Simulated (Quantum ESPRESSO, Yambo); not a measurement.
Planning a run of Yambo 5.3.0 on BP (F-43m). The input:

```
HF_and_locXC
gw0
dyson
ppa
em1d
rim_cut
RandQpts= 1000000
RandGvec= 59 RL
EXXRLvcs= 68 Ry
VXCRLvcs= 272 Ry
Chimod= "HARTREE"
% BndsRnXp
 1 | 35 |
%
NGsBlkXp= 8 Ry
% LongDrXp
 1 | 1 | 1 |
%
% GbndRnge
 1 | 35 |
%
DysSolver= "n"
ExtendOut
PPAPntXp= 27.21138 eV
% QPkrange
 1 | 1 | 3 | 6 |
 7 | 7 | 3 | 6 |
%
QpgFull
```

```sh
OMP_NUM_THREADS=1 mpirun -n 4 yambo -F gw7.in -J gw7,gw1_W -C gw7 > gw7.log
```

The stored states that it reads are on a 4×4×4 mesh. Symmetry: F-43m, No. 216, cubic system. Conventional cell: a = 4.538 Å, b = 4.538 Å, c = 4.538 Å, α = 90.00°, β = 90.00°, γ = 90.00°. Nearest to B lie 4 P at 1.97 Å. Nearest to P lie 4 B at 1.97 Å. Farther neighbours are not listed.

Question: Estimate wall time and host memory on 4 MPI ranks of Arm Neoverse V2, shared host.

It took 60 s; on shared hardware allow 30 s to 2 min. Peak host memory was 1.1 GiB.

The screening grows as filled bands × empty bands × pairs of k points, times the square of the screening basis for the matrix.

[Paths, hosts, dates, memory and timing lines, banners, echoed tables and standing remarks are left out of the program output.]

[Logs are printed without paths, hosts, clocks, repeated set-up lines and the standing remarks that a program may print on its own settings, such as how far it seeks lower states.]

[Runs of the session that timed out or met a known fault of the program may be left out.]

[Hosts, paths, dates, database ids (printed as entryN), source tags and the programs' standing remarks are cut or masked in the printed files.]

[This study's Quantum ESPRESSO runs used version 7.5.]
